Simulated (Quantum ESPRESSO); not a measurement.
# MnSe: parallel and opposed starts, part 2 of 2

Wanted: the moments of MnSe and the energy of each order that was tried.

Quantum ESPRESSO 7.5; PBE with U = 4 eV on Mn d (ortho-atomic projectors); plane waves with GBRV 1.5 PBE potentials, no spin-orbit coupling.

So far, absolute magnetization (μB): step 3 (run 2 (antiferro q=(0,1/2,1/2) +−)) 9.76.

The database entry behind the starting cell differs from later determinations by our own check (about 0.4 % short), so it need not match the best structure at ambient conditions.

## (4) Start 3: antiferro q=(0,0,1/2) +−

This order needs a doubled cell of 4 atoms.

pw.in

```
&CONTROL
  calculation = 'scf'
  prefix = 'pwscf'
  outdir = './tmp'
  pseudo_dir = './pseudo'
  disk_io = 'nowf'
/
&SYSTEM
  ibrav = 0
  celldm(1) = 8
  nat = 4
  ntyp = 3
  ecutwfc = 40
  ecutrho = 280
  nbnd = 30
  occupations = 'smearing'
  smearing = 'fd'
  degauss = 0.00367493
  nspin = 2
  starting_magnetization(1) = 0.3
  starting_magnetization(2) = -0.3
  starting_magnetization(3) = 0
/
&ELECTRONS
  conv_thr = 8d-09
  electron_maxstep = 150
  mixing_beta = 0.3
/
ATOMIC_SPECIES
Mn1    54.9380 mn_pbe_v1.5.uspp.F.UPF
Mn2    54.9380 mn_pbe_v1.5.uspp.F.UPF
Se     78.9710 se_pbe_v1.uspp.F.UPF
CELL_PARAMETERS alat
   0.0000000000000    0.6425068823728    0.6425068823728
   0.6425068823728    0.0000000000000    0.6425068823728
   1.2850137647455    1.2850137647455    0.0000000000000
ATOMIC_POSITIONS crystal
Mn1     0.0000000000    0.0000000000    0.0000000000
Mn2     0.0000000000    0.0000000000    0.5000000000
Se      0.5000000000    0.5000000000    0.2500000000
Se      0.5000000000    0.5000000000    0.7500000000
K_POINTS automatic
8 8 4 0 0 0
HUBBARD {ortho-atomic}
U Mn1-3d 4.0000
U Mn2-3d 4.0000
```

The run is started by

```sh
> OMP_NUM_THREADS=1 mpirun -n 4 pw.x -nk 4 -in pw.in > pw.out
```

The log of the run:

```text
     [... lines left out ...]
Program PWSCF v.7.5 starts
     [... lines left out ...]
     number of atoms/cell      =            4
     [... lines left out ...]
     number of electrons       =        42.00
     number of Kohn-Sham states=           30
     kinetic-energy cutoff     =      40.0000  Ry
     charge density cutoff     =     280.0000  Ry
     scf convergence threshold =      8.0E-09
     [... lines left out ...]
     12 Sym. Ops., with inversion, found
     [... lines left out ...]
     number of k points=    35  Fermi-Dirac smearing, width (Ry)=  0.0037
     [... lines left out ...]
     iteration # 14     ecut=    40.00 Ry     beta= 0.30
     [... lines left out ...]
     Magnetic moment per site  (integrated on atomic sphere of radius R)
     atom   1 (R=0.265)  charge= 13.3087  magn=  4.4772
     atom   2 (R=0.265)  charge= 13.3087  magn= -4.4772
     atom   3 (R=0.265)  charge=  4.4120  magn=  0.0000
     atom   4 (R=0.265)  charge=  4.4120  magn=  0.0000
     [... lines left out ...]
     Tr[ns(  1)] (up, down, total) =   4.97173  0.30407  5.27580
     [... lines left out ...]
     Tr[ns(  2)] (up, down, total) =   0.30407  4.97173  5.27580
     [... lines left out ...]
     the Fermi energy is     9.8137 ev
!    total energy              =    -509.62440542 Ry
     estimated scf accuracy    <          5.8E-09 Ry
     smearing contrib. (-TS)   =      -0.00000000 Ry
     [... lines left out ...]
     total magnetization       =     0.00 Bohr mag/cell
     absolute magnetization    =     9.49 Bohr mag/cell
     convergence has been achieved in  14 iterations
```

Elapsed: 30 s, on 4 MPI ranks of Intel Xeon Platinum 8488C (Sapphire Rapids), shared host; peak memory 0.57 GiB.

Spin moment in the atom's sphere by atom:

```csv
atom,spin moment in the atom's sphere (μB)
Mn1,4.48
Mn2,-4.48
Se3,0.00
Se4,0.00
```

This step gave:

```
smearing term TS       : 1.58e-8 eV
magnetization          : 0 μB
absolute magnetization : 9.488 μB
final state            : antiferromagnetic
```

## (5) Run 4 (no spin polarisation)

pw.in

```
&CONTROL
  calculation = 'scf'
  prefix = 'pwscf'
  outdir = './tmp'
  pseudo_dir = './pseudo'
  disk_io = 'nowf'
/
&SYSTEM
  ibrav = 0
  celldm(1) = 8
  nat = 2
  ntyp = 2
  ecutwfc = 40
  ecutrho = 280
  nbnd = 17
  occupations = 'smearing'
  smearing = 'fd'
  degauss = 0.00367493
/
&ELECTRONS
  conv_thr = 4d-09
  electron_maxstep = 150
  mixing_beta = 0.3
/
ATOMIC_SPECIES
Mn     54.9380 mn_pbe_v1.5.uspp.F.UPF
Se     78.9710 se_pbe_v1.uspp.F.UPF
CELL_PARAMETERS alat
   0.0000000000000    0.6425068823728    0.6425068823728
   0.6425068823728    0.0000000000000    0.6425068823728
   0.6425068823728    0.6425068823728    0.0000000000000
ATOMIC_POSITIONS crystal
Mn      0.0000000000    0.0000000000    0.0000000000
Se      0.5000000000    0.5000000000    0.5000000000
K_POINTS automatic
8 8 8 0 0 0
HUBBARD {ortho-atomic}
U Mn-3d 4.0000
```

The log of the run:

```text
     [... lines left out ...]
Program PWSCF v.7.5 starts
     [... lines left out ...]
     number of atoms/cell      =            2
     [... lines left out ...]
     number of electrons       =        21.00
     number of Kohn-Sham states=           17
     kinetic-energy cutoff     =      40.0000  Ry
     charge density cutoff     =     280.0000  Ry
     scf convergence threshold =      4.0E-09
     [... lines left out ...]
     48 Sym. Ops., with inversion, found
     [... lines left out ...]
     number of k points=    29  Fermi-Dirac smearing, width (Ry)=  0.0037
     [... lines left out ...]
     iteration # 16     ecut=    40.00 Ry     beta= 0.30
     [... lines left out ...]
     Tr[ns(  1)] =   5.76948
     [... lines left out ...]
     the Fermi energy is     7.9423 ev
!    total energy              =    -254.46745123 Ry
     estimated scf accuracy    <          3.0E-09 Ry
     smearing contrib. (-TS)   =      -0.00363428 Ry
     [... lines left out ...]
     convergence has been achieved in  16 iterations
```

Wall time 5.7 s (4 MPI ranks); peak memory 0.33 GiB.

This step gave:

* smearing term TS: 0.04945 eV
* final state: non-magnetic (no spin polarisation)

## (6) What a mistake does

As a test, an input with a fault in it is run.

pw.in

```
&CONTROL
  calculation = 'scf'
  prefix = 'pwscf'
  outdir = './tmp'
  pseudo_dir = './pseudo'
  disk_io = 'nowf'
/
&SYSTEM
  ibrav = 0
  nat = 2
  ntyp = 2
  ecutwfc = 40
  ecutrho = 280
  nbnd = 16
  occupations = 'smearing'
  smearing = 'fd'
  degauss = 0.00367493
  nspin = 2
  starting_magnetization(1) = 0.3
  starting_magnetization(2) = 0
  tot_charge = 6
/
&ELECTRONS
  conv_thr = 4d-09
  electron_maxstep = 60
  mixing_beta = 0.3
/
ATOMIC_SPECIES
Mn     54.9380 mn_pbe_v1.5.uspp.F.UPF
Se     78.9710 se_pbe_v1.uspp.F.UPF
CELL_PARAMETERS angstrom
   0.0000000000    2.7200000000    2.7200000000
   2.7200000000    0.0000000000    2.7200000000
   2.7200000000    2.7200000000    0.0000000000
ATOMIC_POSITIONS crystal
Mn      0.0000000000    0.0000000000    0.0000000000
Se      0.5000000000    0.5000000000    0.5000000000
K_POINTS automatic
8 8 8 0 0 0
HUBBARD {ortho-atomic}
U Mn-3d 4.0000
```

The log of the run:

```text
[banner, memory and clock lines left out]
Program PWSCF v.7.5 starts

     Message from routine setup:
     using ibrav=0 with symmetry is DISCOURAGED, use correct ibrav instead

     bravais-lattice index     =            0
     lattice parameter (alat)  =       7.2691  a.u.
     unit-cell volume          =     271.6022 (a.u.)^3
     number of atoms/cell      =            2
     number of atomic types    =            2
     number of electrons       =        15.00
     number of Kohn-Sham states=           16
     kinetic-energy cutoff     =      40.0000  Ry
     charge density cutoff     =     280.0000  Ry
     scf convergence threshold =      4.0E-09
     mixing beta               =       0.3000
     number of iterations used =            8  plain     mixing
     Exchange-correlation= SLA  PW   PBE  PBE
                           (   1   4   3   4   0   0   0)
     Hubbard projectors: ortho-atomic
     Hubbard parameters of DFT+U (Dudarev formulation) in eV:
     U(Mn-3d) =  4.0000

     Internal variables: lda_plus_u =T, lda_plus_u_kind = 0

     Internal variables: orbital_resolved =F, hub_pot_fix =F, apply_U = F

     [... lines left out ...]
     PseudoPot. # 1 for Mn read from file:
     mn_pbe_v1.5.uspp.F.UPF
     Pseudo is Ultrasoft + core correction, Zval = 15.0

     PseudoPot. # 2 for Se read from file:
     se_pbe_v1.uspp.F.UPF
     Pseudo is Ultrasoft + core correction, Zval =  6.0

     atomic species   valence    mass     pseudopotential
     Mn               15.00    54.93800     Mn( 1.00)
     Se                6.00    78.97100     Se( 1.00)

     Starting magnetic structure
     atomic species   magnetization
     Mn              0.300
     Se              0.000

     48 Sym. Ops., with inversion, found

   Cartesian axes

     site n.     atom                  positions (alat units)
         1        Mn     tau(   1) = (   0.0000000   0.0000000   0.0000000  )
         2        Se     tau(   2) = (   0.7071068   0.7071068   0.7071068  )

     number of k points=    29  Fermi-Dirac smearing, width (Ry)=  0.0037

     Dense  grid:    21595 G-vectors     FFT dimensions: (  40,  40,  40)

     Smooth grid:     9377 G-vectors     FFT dimensions: (  30,  30,  30)

     Check: negative core charge=   -0.000028
     Generating pointlists ...
     new r_m :   0.2917 (alat units)  2.1203 (a.u.) for type    1
     new r_m :   0.2917 (alat units)  2.1203 (a.u.) for type    2

     Initial potential from superposition of free atoms

     starting charge      20.4998, renormalised to      15.0000

     STARTING HUBBARD OCCUPATIONS:

     =================== HUBBARD OCCUPATIONS ===================
     ------------------------ ATOM    1 ------------------------
     Tr[ns(  1)] (up, down, total) =   5.00000  0.00000  5.00000
     Atomic magnetic moment for atom   1 =   5.00000
     [... lines left out ...]
     Number of occupied Hubbard levels =    5.0000

     Atomic wfc used for Hubbard projectors are orthogonalized

     Starting wfcs are   17 randomized atomic wfcs

     Self-consistent Calculation

     iteration #  1     ecut=    40.00 Ry     beta= 0.30
     Davidson diagonalization with overlap
     ethr =  1.00E-02,  avg # of iterations =  3.0

     =================== HUBBARD OCCUPATIONS ===================
     ------------------------ ATOM    1 ------------------------
     Tr[ns(  1)] (up, down, total) =   4.43564  1.75764  6.19327
     Atomic magnetic moment for atom   1 =   2.67800
     [... lines left out ...]
     Number of occupied Hubbard levels =    6.1933

     total energy              =    -255.67391909 Ry
     estimated scf accuracy    <      35.31774114 Ry

     total magnetization       =     3.00 Bohr mag/cell
     absolute magnetization    =     3.00 Bohr mag/cell

     [... further iterations left out ...]

     iteration # 16     ecut=    40.00 Ry     beta= 0.30
     Davidson diagonalization with overlap
     ethr =  1.00E-10,  avg # of iterations =  1.5

     negative rho (up, down):  0.000E+00 6.179E-04

     Magnetic moment per site  (integrated on atomic sphere of radius R)
     atom   1 (R=0.292)  charge= 12.1165  magn=  4.1137
     atom   2 (R=0.292)  charge=  2.1199  magn=  0.4340

     End of self-consistent calculation

     =================== HUBBARD OCCUPATIONS ===================
     ------------------------ ATOM    1 ------------------------
     Tr[ns(  1)] (up, down, total) =   4.35444  0.00818  4.36263
     Atomic magnetic moment for atom   1 =   4.34626
     [... lines left out ...]
     Number of occupied Hubbard levels =    4.3626

     [... lines left out ...]
     the Fermi energy is     4.8352 ev

!    total energy              =    -257.75880807 Ry
     estimated scf accuracy    <          3.1E-09 Ry
     smearing contrib. (-TS)   =      -0.00021404 Ry
     internal energy E=F+TS    =    -257.75859403 Ry

     The total energy is F=E-TS. E is the sum of the following terms:
     one-electron contribution =    -145.66207362 Ry
     hartree contribution      =      74.50298580 Ry
     xc contribution           =     -51.19391285 Ry
     ewald contribution        =    -135.48501958 Ry
     Hubbard energy            =       0.07942622 Ry

     total magnetization       =     5.00 Bohr mag/cell
     absolute magnetization    =     5.00 Bohr mag/cell

     convergence has been achieved in  16 iterations
```

Run time: 8.6 s. Hardware: 4 MPI ranks; peak memory 0.36 GiB; 34 s of CPU time.

Convergence was reached, yet the input spoils the result.

The fault in the input: a charge that the cell can't hold.

Side by side:

```csv
quantity,this run,same start on sound input,difference
largest moment (μB),4.1137,4.5702,-0.456
magnetization (μB),4.997,5,-0.00300
absolute magnetization (μB),4.997,5,-0.00300
```

One result that differs is the largest moment, 4.11 μB against 4.57 μB.

## (7) Ranking

An order is kept where moments of 0.15 μB or more survive with the typed signs; meshes match where a doubled cell samples the same k points as the first cell.

Orders:

```csv
start,final state,typed order kept,energy over the lowest (meV a seeded atom),largest site moment (μB),net moment (μB a cell of the first run),mesh matched,CPU time (s)
ferro +,ferromagnetic,yes,42.95,4.57,5,yes,27.67
"antiferro q=(0,1/2,1/2) +-",antiferromagnetic,yes,29.44,4.543,0,yes,174.1
"antiferro q=(0,0,1/2) +-",antiferromagnetic,yes,0,4.477,0,yes,119.5
no spin polarisation,non-magnetic,-,4691,0,0,yes,21.76
```

## (8) Couplings from the energies

E = −Σ J e·e over ordered pairs of unit vectors, so each pair counts twice. As many shells are taken as there are differences of energy, so the couplings are solved for and no residual tests the model; further shells are folded in, and shells whose pairs keep their relative signs in all orders cancel and are not probed. Couplings from the energies:

```csv
pair,distance (Å),neighbours an atom,J (meV)
Mn-Mn,3.847,12,-0.8449
Mn-Mn,5.44,6,-2.735
```

## (9) Occupations of the corrected shells in the lowest state

Occupations of the Hubbard shells:

```csv
block,type,shell,spin,electrons,occupation numbers
1,Mn1,3d,up,4.972,0.991 0.991 0.997 0.997 0.997
1,Mn1,3d,down,0.3041,0.021 0.021 0.021 0.120 0.120
2,Mn2,3d,up,0.3041,0.021 0.021 0.021 0.120 0.120
2,Mn2,3d,down,4.972,0.991 0.991 0.997 0.997 0.997
```

## (10) What came out

```json
{
 "lowest state found": "antiferromagnetic (from antiferro q=(0,0,1/2) +-)",
 "largest site moment": "4.48 μB",
 "next state with moments": "antiferromagnetic, 29.4 meV a seeded atom higher",
 "state without moments (under the same U)": "4691 meV a seeded atom higher",
 "J of the weightiest shell (Mn-Mn, 5.44 Å; E = −Σ J e·e, ordered pairs)": "-2.73 meV"
}
```

What this shows: Under a U the spinless run pays the Hubbard penalty of a partly filled shell, so its energy overstates what forming the moments gains. The largest moment changes by 2.0 % between the kept orders, as for well localised moments. This is the lowest of 4 collinear or spinless starts, no proof of the ground state.

[Logs and program files are shortened in this print: banners, set-up blocks, solver, clock and traceback lines can be left out without a mark of their own.]

[Logs are printed without paths, hosts, clocks, repeated set-up lines and the standing remarks that a program may print on its own settings, such as how far it seeks lower states.]

[Hosts, paths, dates, database ids (printed as entryN), source tags and the programs' standing remarks are cut or masked in the printed files.]

[Where a cell is said to come from a database of computed structures, the database is the Materials Project.]
